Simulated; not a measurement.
# What other settings do to the phonons of HfC (Fm-3m)

Aim: a phonon run on HfC (Fm-3m) at the usual settings, then tests of other inputs against it.

Main program and level: unnamed code; DFT PBEsol, scalar-relativistic, plane waves, PAW; PAW set soft_1.

The database entry behind the starting cell differs from later determinations by our own check (about 0.2 % long), so it need not match the best structure at ambient conditions.

**1. The starting structure**

The structure is cubic, space group Fm-3m (No. 225). Conventional cell: a = 4.607 Å, b = 4.607 Å, c = 4.607 Å, α = 90.00°, β = 90.00°, γ = 90.00°. Hf has 6 C at 2.30 Å nearest. C has 6 Hf at 2.30 Å nearest. Farther neighbours are not listed.

**2. Linear response at the zone centre**

The cell comes from relaxations at this level that are not shown. The zone centre comes first: it holds the modes that light can see, as far as symmetry allows. No field response is asked, since the mesh shows no gap.

input.yaml reads:

```yaml
crystal:
  lattice:
    - [0.0, 2.3035800805, 2.3035800805]
    - [2.3035800805, 0.0, 2.3035800805]
    - [2.3035800805, 2.3035800805, 0.0]
  atoms:
    - { symbol: Hf, position: [0.5, 0.5, 0.5] }
    - { symbol: C, position: [0.0, 0.0, 0.0] }
kpoints:
  mp_grid: { grid: [16, 16, 16] }
hamiltonian:
  xc: pbesol
  pseudopotentials: { kind: paw, paw: { folder: soft_1 }, xc_functional: pbe }
scf:
  occupations: { method: methfessel_paxton, width: 0.2 }
output:
  eigenvalues: true
phonons:
  method: dfpt
```

Started as:

```sh
dft run input.yaml --threads 4 --pin off --max-ram 10240MiB --backend cpu --events-out ev --progress --plain --runs-dir out
```

Numbers of over 12 decimals in the logs are rounded to 6 here.

Log:

```text
Engine: dft, aarch64-unknown-linux-gnu
Pseudopotentials: kind: paw
Pseudopotential: Hf, paw, valence charge 26, recommended cutoff 420 eV (normal), soft_1/Hf.paw
Pseudopotential: C, paw, valence charge 4, recommended cutoff 420 eV (normal), soft_1/C.paw
Functional definition: PBEsol
  exchange = pbesol_x
  correlation = pbesol_c
Crystal: 2 atoms, lattice volume = 24.448 Å³
Basis set: ecut = 420 eV, 531 PW (Γ), exchange–correlation on 48×48×48 points (8 copies of the dense FFT grid, shifted against one another)
Bands: 19, of which v1, the nominal top of the filled ones, is band 15 counted from 1 (14 counted from 0)
Symmetry: 48 space group operations
k-points: 349 of 4096 (irreducible under 8 space group operations, time reversal used)
Non-local potential: Hf, projectors of the file, l = 0: 3, l = 1: 2, l = 2: 2, l = 3: 3
Non-local potential: C, projectors of the file, l = 0: 2, l = 1: 2, l = 2: 1
PAW form: soft (Blöchl's): semilocal exchange-correlation on the pseudo side does not see the compensation charge
PAW frozen core: Hf, regenerated for the run's functional, and the local potential with it (the file was generated under x = pbe(κ = 0.804, μ = 0.219515), c = pbe(β = 0.066725))
PAW frozen core: C, regenerated for the run's functional, and the local potential with it (the file was generated under x = pbe(κ = 0.804, μ = 0.219515), c = pbe(β = 0.066725))
PAW one-centre angular grid: Hf, 590 points (default); XC on 64 Gauss nodes
PAW one-centre angular grid: C, 110 points (default); XC on 64 Gauss nodes
Initial density: superposition of atomic densities (chi_scale 0.1, normalization cell, long waves kept (reshape's long-wave potential 0.00 eV rms))
Initial wavefunctions: pseudopotential atomic-orbital guess
Functional: x = pbesol(κ = 0.804, μ = 0.123457), c = pbesol(β = 0.046)
SCF iter   1: F=—  HF=-15848.059575 eV  |F-HF|=—  |Δ(HF+E_count)|=         —  Δρ=8.68e-2  dr2=2.49e0  ethr=3.10e-3  ⟨swp⟩=4.8  Hψ=28556  notcnv=0
preconditioner: auto → Kerker (q_TF=auto, 2.823 Å⁻¹)  [metal: Δε(μ)=0.066 eV  Ē_g=17.656 eV  σ=0.200 eV  W_gap=0.27  n_scr=14 (ndim 8)  ℏωp=39.7 eV  f_vac=0.000  D(μ)=0.21/eV (n_scr^D=0)]
SCF iter   2: F=—  HF=-15847.544938 eV  |F-HF|=—  |Δ(HF+E_count)|=   5.15e-1  S|Δr|=    0.00e0  Δρ=3.35e-2  dr2=2.72e-1  ethr=3.10e-3  ⟨swp⟩=2.4  Hψ=12135  notcnv=0  defer=4
SCF iter   3: F=—  HF=-15847.489823 eV  |F-HF|=—  |Δ(HF+E_count)|=   5.51e-2  S|Δr|=    0.00e0  Δρ=1.42e-2  dr2=3.04e-2  ethr=9.07e-4  ⟨swp⟩=2.0  Hψ=11885  notcnv=0
SCF iter   4: F=—  HF=-15847.481876 eV  |F-HF|=—  |Δ(HF+E_count)|=   7.95e-3  S|Δr|=    0.00e0  Δρ=8.22e-3  dr2=7.75e-3  ethr=1.01e-4  ⟨swp⟩=2.1  Hψ=11899  notcnv=0
SCF iter   5: F=—  HF=-15847.482056 eV  |F-HF|=—  |Δ(HF+E_count)|=   1.81e-4  S|Δr|=    0.00e0  Δρ=1.45e-3  dr2=2.74e-4  ethr=2.58e-5  ⟨swp⟩=2.3  Hψ=11378  notcnv=0
SCF iter   6: F=—  HF=-15847.482017 eV  |F-HF|=—  |Δ(HF+E_count)|=   3.97e-5  S|Δr|=    0.00e0  Δρ=2.54e-4  dr2=1.58e-5  ethr=9.13e-7  ⟨swp⟩=2.7  Hψ=11580  notcnv=0
SCF iter   7: F=—  HF=-15847.482023 eV  |F-HF|=—  |Δ(HF+E_count)|=   6.69e-6  S|Δr|=    0.00e0  Δρ=6.92e-5  dr2=8.32e-7  ethr=5.26e-8  ⟨swp⟩=2.3  Hψ=12173  notcnv=0
SCF iter   8: F=—  HF=-15847.482024 eV  |F-HF|=—  |Δ(HF+E_count)|=   5.98e-7  S|Δr|=    0.00e0  Δρ=1.36e-5  dr2=2.51e-8  ethr=2.77e-9  ⟨swp⟩=3.0  Hψ=13091  notcnv=0
SCF iter   9: F=—  HF=-15847.482024 eV  |F-HF|=—  |Δ(HF+E_count)|=   1.50e-8  S|Δr|=    0.00e0  Δρ=2.53e-6  dr2=1.31e-9  ethr=8.37e-11  ⟨swp⟩=2.4  Hψ=11077  notcnv=0
SCF iter  10: F=—  HF=-15847.482024 eV  |F-HF|=—  |Δ(HF+E_count)|=   1.07e-9  S|Δr|=    0.00e0  Δρ=3.53e-7  dr2=2.09e-11  ethr=4.35e-12  ⟨swp⟩=2.6  Hψ=12730  notcnv=0
SCF iter  11: F=-15847.482024 eV  HF=-15847.482024 eV  |F-HF|=3.64e-12  |Δ(HF+E_count)|=  3.64e-12  S|Δr|=    0.00e0  Δρ=5.04e-8  dr2=3.45e-13  ethr=1.00e-12  ⟨swp⟩=7.8  Hψ=39181  notcnv=0
SCF 1 converged in 11 iterations: F = -15847.482024 eV  dr2 = 3.45e-13
  greatest PAW one-centre occupation: 0.998 electrons in one spin orbital (limit 2), on the Hf atom at site 0 (counted from 0), in its partial waves of l = 0
DFPT response loops at Γ: preconditioner auto → Kerker (q_TF=auto, 2.823 Å⁻¹) (partly filled bands, converged f_vac=0.000); β = 1.00, the filter's whole step (`scf.mixing.beta` (0.50) is not read by the response loops under this deck's `scf.mixing.preconditioner`; to damp them name `kerker` or `kerker_dos`, under which they read `scf.mixing.beta`, and type it under 1.00, their step now; both keys bind the ground state too); Broyden in place of MSR1
SCF converged after 11 iterations
Stability not checked: this state was not tested for a lower state beside it, because cold or Methfessel-Paxton smearing, or corrected tetrahedra, fill the levels in a way that the test cannot read (fill_not_monotonic; see scf.lower_state_search)
Free energy (F): -15847.482024 eV
Harris-Foulkes:  -15847.482024 eV  (|F-HF|=3.64e-12)
Internal energy: -15847.481152 eV  (E = F + TS)
E sigma→0 (E₀):  -15847.481806 eV
Entropy (-TS):   -0.000872 eV (-0.436 meV/atom)
Fermi energy:    18.986592 eV
Step filling:    the computed levels leave a gap of 0.0034 eV = 0.0 smearing widths at the electron count; against every level under it full and every level over it empty, smearing changes F+E_penalty+E_count by -1.177 meV and its σ→0 estimate by -0.959 meV
--- Per-component energies (eV) ---
  E_band       = 80.664304
  E_kinetic    = 494.926572
  E_local      = -6154.041958  (includes V_loc(G=0)·N_el)
  E_nonlocal   = 91.326368
  E_hartree    = 3017.536942
  E_xc         = -312.449083
  E_vxc        = -314.018576  (∫ρ·V_xc dr)
  E_paw        = -7673.669495  (= ΣΔE_a)
  E_vpaw       = -72.602044  (= ΣTr[D̂ρ^β])
  E_aug_tail   = 0.000101  (compensation charges beyond the density's cutoff)
  E_ewald      = -5312.382755
  E_core_change = 1.272157  (= ΣΔE_core)
  E_smearing   = -0.000872  (= −TS)
  E_closure    = 0.000000  (closes the sum)
  Σ components = -15847.482024   (vs F -15847.482024, Δ=0.00e0)
--- Band table (eV; the first three rows and the last of 349) ---
  k-point 0: bands = [... 11 lower, 8.1600, 20.0866, 20.0866, 20.0866, 20.3109, 20.3109, 20.3109, 22.4061]
  k-point 1: bands = [... 11 lower, 8.1601, 19.2644, 19.5206, 19.5206, 20.5588, 20.5588, 20.8876, 22.9341]
  k-point 2: bands = [... 11 lower, 8.1604, 18.1863, 18.6822, 18.6822, 20.9026, 20.9026, 21.3310, 24.0446]
  k-point 348: bands = [... 11 lower, 9.3795, 15.9305, 16.2262, 16.2262, 22.7171, 22.7171, 25.9108, 26.2530]
--- Phonons (Γ-DFPT): 2 representative perturbations + reference, on 349 of 4096 k-points (Σ response iterations 7) ---
  k mesh reduced under 8 symmetry operations, with k and −k counted as one. Each operation leaves every solved perturbation unchanged. A smaller set is not used because it would not reduce the number of displacements times k-points to solve
  ASR residual: 1.771e-5 → 0.000e0 eV/Å²; symmetrization residual: 6.003e-7 eV/Å²
  ASR residual per site (eV/Å²): 1.77e-5 1.25e-5
  Γ frequencies (cm⁻¹): 0.00 0.00 0.00 452.57 452.57 452.57
  non-analytic LO–TO correction: not included (Born effective charges unavailable; polar crystals: no LO–TO splitting at Γ)
```

Wall time 12 s (4 threads of Arm Neoverse V2, shared host); peak memory 0.78 GiB.

Reading the cycles: dr2 is the Hartree energy of the density residual (eV), the measure of convergence; HF is the Harris–Foulkes estimate of the energy, which meets the free energy F at convergence.

Numbers from this step:

| Quantity | Value |
| --- | --- |
| volume per atom | 12.22 Å³ |
| gap on the k-mesh | 0 eV |
| sum-rule residual before enforcement | 1.77e-5 eV/Å² |
| point group | m-3m |
| highest optical mode at the zone centre (no LO-TO term) | 452.6 cm⁻¹ |
| lowest optical zone-centre mode | 452.6 cm⁻¹ |

Patterns of degenerate modes are one choice out of their space. The modes at Γ (shares of kinetic energy by element, %):

```tsv
mode	frequency (cm⁻¹)	symmetry	Hf %	C %
1	0.0	acoustic	94	6
2	0.0	acoustic	94	6
3	0.0	acoustic	94	6
4	452.6	T1u	6	94
5	452.6	T1u	6	94
6	452.6	T1u	6	94
```

Displacements in mode 5 (452.6 cm⁻¹), the largest set to 1:
```
Hf1  0.00 -0.07 -0.03
C2   0.00  1.00  0.43
```

Before it was imposed, the acoustic sum rule was missed by 1.8e-5 eV/Å². Small misses are needed for a sound result but don't prove that mesh and cutoff are converged. The lowest optical mode is real, 453 cm⁻¹.

**3. The dispersion**

Stability and thermal properties need the whole zone. Linear response on a 4×4×4 q mesh gives force constants as far as a supercell of that size would.

Changes to input.yaml since step 2:

```diff
@@ -19 +19,8 @@
   method: dfpt
+  qmesh: [4, 4, 4]
+  temperatures: { t_max: 1000, t_step: 50 }
+  qpath:
+    path:
+      - [[0.0, 0.0, 0.0], [0.5, 0.0, 0.5], [0.625, 0.25, 0.625]]
+      - [[0.375, 0.375, 0.75], [0.0, 0.0, 0.0], [0.5, 0.5, 0.5], [0.5, 0.25, 0.75], [0.5, 0.0, 0.5]]
+    npoints: 10
```

Log:

```text
[...]
Crystal: 2 atoms, lattice volume = 24.448 Å³
Basis set: ecut = 420 eV, 531 PW (Γ), exchange–correlation on 48×48×48 points (8 copies of the dense FFT grid, shifted against one another)
Bands: 19, of which v1, the nominal top of the filled ones, is band 15 counted from 1 (14 counted from 0)
Symmetry: 48 space group operations
k-points: 145 of 4096
[...]
SCF iter   1: F=—  HF=-15848.059602 eV  |F-HF|=—  |Δ(HF+E_count)|=         —  Δρ=8.68e-2  dr2=2.49e0  ethr=3.10e-3  ⟨swp⟩=4.8  Hψ=11932  notcnv=0
[...]
SCF iter  11: F=-15847.482024 eV  HF=-15847.482024 eV  |F-HF|=5.46e-12  |Δ(HF+E_count)|=  1.82e-12  S|Δr|=    0.00e0  Δρ=4.75e-8  dr2=3.30e-13  ethr=1.00e-12  ⟨swp⟩=7.9  Hψ=16355  notcnv=0
SCF 1 converged in 11 iterations: F = -15847.482024 eV  dr2 = 3.30e-13
[...]
iter 1 solved again at ethr=1.30e-9 eV; its pass at ethr=3.10e-3 eV (dr2=3.89e-7 eV) is discarded
SCF iter   1: F=—  HF=-15847.482024 eV  |F-HF|=—  |Δ(HF+E_count)|=         —  Δρ=8.16e-8  dr2=7.06e-13  ethr=1.30e-9  ⟨swp⟩=5.8  Hψ=25705  notcnv=0
eigensolver tolerance schedule: the retry pair's looser diagonalisation over-reported the residual by 551750.05 of it (diagonalisation noise at 0.30 of the residual, at the tolerance the schedule requests for it); recorded, not acted on — ethr = c·dr2/N_el stays at c = 1.0e-1
[...]
SCF iter   2: F=-15847.482024 eV  HF=-15847.482024 eV  |F-HF|=0.00e0  |Δ(HF+E_count)|=   1.15e-7  S|Δr|=    0.00e0  Δρ=6.96e-8  dr2=4.44e-13  ethr=1.00e-12  ⟨swp⟩=9.1  Hψ=15995  notcnv=0
SCF 2 converged in 2 iterations: F = -15847.482024 eV  dr2 = 4.44e-13
phonons: the bands overlap, so this run is a metal and interpolates without the dipole-dipole term. If the crystal is really an insulator or semiconductor, its LO-TO splitting is missing
NSCF: frozen V_eff on 145 k-points
[...]
DFPT response loops at q = (0, 0, 0) (fractional): preconditioner auto → Kerker (q_TF=auto, 2.823 Å⁻¹) (partly filled bands, converged f_vac=0.000); β = 1.00, the filter's whole step (`scf.mixing.beta` (0.50) is not read by the response loops under this deck's `scf.mixing.preconditioner`; to damp them name `kerker` or `kerker_dos`, under which they read `scf.mixing.beta`, and type it under 1.00, their step now; both keys bind the ground state too); Broyden in place of MSR1
[...]
SCF converged after 11 iterations
[...]
Free energy (F): -15847.482024 eV
[...]
Internal energy: -15847.481152 eV  (E = F + TS)
E sigma→0 (E₀):  -15847.481806 eV
Entropy (-TS):   -0.000872 eV (-0.436 meV/atom)
Fermi energy:    18.986592 eV
[...]
--- Band table (eV; the first three rows and the last of 145) ---
  k-point 0: bands = [... 11 lower, 8.1600, 20.0866, 20.0866, 20.0866, 20.3109, 20.3109, 20.3109, 22.4061]
  k-point 1: bands = [... 11 lower, 8.1601, 19.2644, 19.5206, 19.5206, 20.5588, 20.5588, 20.8876, 22.9341]
  k-point 2: bands = [... 11 lower, 8.1604, 18.1863, 18.6822, 18.6822, 20.9026, 20.9026, 21.3310, 24.0446]
  k-point 144: bands = [... 11 lower, 9.3795, 15.9305, 16.2262, 16.2262, 22.7171, 22.7171, 25.9108, 26.2530]
--- Phonons (Γ-DFPT): 2 representative perturbations + reference (Σ response iterations 6) ---
  ASR residual: 2.280e-5 → 0.000e0 eV/Å²; symmetrization residual: 7.306e-7 eV/Å²
  ASR residual per site (eV/Å²): 2.28e-5 1.21e-5
  Γ frequencies (cm⁻¹): 0.00 0.00 0.00 452.57 452.57 452.57
--- Phonons (arbitrary-q DFPT): 8 irreducible q on the 4×4×4 mesh ---
  q = [0.0000, 0.0000, 0.0000] (star 1, of the zone-centre solve; hermiticity 1.72e-7, symmetrization 2.28e-12): -0.00 0.00 0.00 452.57 452.57 452.57
  q = [0.0000, 0.0000, 0.2500] (star 8, 2 solved perturbations on 2176 of 4096 k-point pairs; hermiticity 6.19e-8, symmetrization 5.46e-13): 104.01 104.01 167.80 504.43 504.43 620.18
[...]
q = [0.0000, 0.2500, 0.2500] (star 6, 4 solved perturbations in 3616 linear systems a pass and spin channel, the states on 1160 of 4096 k-point pairs; hermiticity 1.02e-7, symmetrization 3.63e-13): 112.76 112.76 164.60 478.42 478.42 625.02
[...]
sum rule: each row above includes the acoustic sum rule's correction from the zone centre's row sums; it moved no ω² by more than (0.52 cm⁻¹)²
  mesh force constants: q→R imaginary residual 6.32e-19; ASR residual 2.280e-5 → 0.000e0 eV/Å²; symmetrization residual 1.066e-14 eV/Å²
  interpolated dispersion: 62 rows × 6 modes
  density of states and harmonic sums: on the 24×24×24 q-mesh, interpolated from the force constants of a 4×4×4 supercell (no non-analytic term)
  largest difference from the sums on the solved wave vectors: F 1.07e-2 eV, S 1.48e-5 and C_V 4.02e-6 eV/K
  zero-point energy: 0.136024 eV/cell   skipped modes (ω ≤ 0): 3   left out of the sums: 3.62e-5 of the cell's modes: C_V's classical limit lies that fraction below 3 k_B per atom; for a crystal, a wire or a layer, F and S can be off by more, and a phonons.interpolated_qmesh denser along its periods is the remedy for the sampling
```

Elapsed: 6.4 min, on 4 threads; peak memory 4.9 GiB; 25 min of CPU time.

This step gave:

```
sum-rule residual before enforcement                       : 2.28e-5 eV/Å²
lowest frequency on the path                               : 0 cm⁻¹
highest frequency on the path or at a solved wavevector    : 696.6 cm⁻¹
mean frequency                                             : 365.7 cm⁻¹
Debye temperature (second moment)                          : 784 K
logarithmic mean frequency                                 : 297.3 cm⁻¹
lowest mode on the q mesh (acoustic modes at Γ apart)      : 104.0 cm⁻¹
zero-point energy per atom                                 : 68.01 meV
heat capacity at 300 K                                     : 18.77 J/(mol atoms K)
vibrational entropy at 300 K                               : 19.71 J/(mol atoms K)
edges of the widest gap between branches, on path and mesh : 242.6, 452.6 cm⁻¹
```

Frequencies (cm⁻¹) solved at each irreducible wavevector; negative means imaginary. Frequencies by wavevector, by row:

```tsv
q in reciprocal lattice units	star	mode 1	mode 2	mode 3	mode 4	mode 5	mode 6
0 0 0	1	0	0	0	452.6	452.6	452.6
0 0 0.25	8	104	104	167.8	504.4	504.4	620.2
0 0 -0.5	4	137.5	137.5	242.6	559.5	559.5	696.6
0 0.25 0.25	6	112.8	112.8	164.6	478.4	478.4	625
0 0.25 -0.5	24	147.5	164.6	208.9	532.1	580.4	634.7
0 0.25 -0.25	12	135.5	150.6	209.1	541.8	567.8	664.2
0 -0.5 -0.5	3	154.3	154.3	197.5	503.7	503.7	582.9
0.25 -0.5 -0.25	6	179.8	179.8	183.6	562.3	562.3	627.5
```

Symmetry leaves 8 wavevectors to solve. The lowest mode among them, the acoustic zeros apart, lies at q = (0, 0, 0.25) and is real, 104 cm⁻¹.

**4. Test: a path without a q mesh**

The change under test: a path without a q mesh. Against the base run the input also has a cap on SCF iterations.

This step: DFT PBEsol, scalar-relativistic, plane waves, PAW.

input.yaml, the sections that differ from step 3:

```yaml
scf:
  occupations: { method: methfessel_paxton, width: 0.2 }
  max_iter: 50
phonons:
  method: dfpt
  qpath: { path: [[0, 0, 0], [0.5, 0, 0]], npoints: 10 }
# crystal, kpoints, hamiltonian, output: as in step 3
```

Log:

```text
Error: invalid value for `phonons.qpath`: set with method: dfpt but no qmesh — the dispersion is interpolated from the force constants that qmesh's solves give; without qmesh the run has at most the zone centre's force constants, and it interpolates nothing from them; set qmesh ([4, 4, 4], say), the mesh of wave vectors that is solved, alongside qpath
```

Run time: 0.01 s. Hardware: 4 threads; peak memory 0.035 GiB.

The program refused the input before any cycle.

The program's message: “Error: invalid value for `phonons.qpath`: set with method: dfpt but no qmesh — the dispersion is interpolated from the force constants that qmesh's solves give; without qmesh the run has at most the z …”

The fault put into the input: a path without a q mesh.

[end of part 1 of 2]

[Logs are printed without paths, hosts, clocks, repeated set-up lines and the standing remarks that a program may print on its own settings, such as how far it seeks lower states.]

[Hosts, paths, dates, database ids (printed as entryN), source tags and the programs' standing remarks are cut or masked in the printed files.]
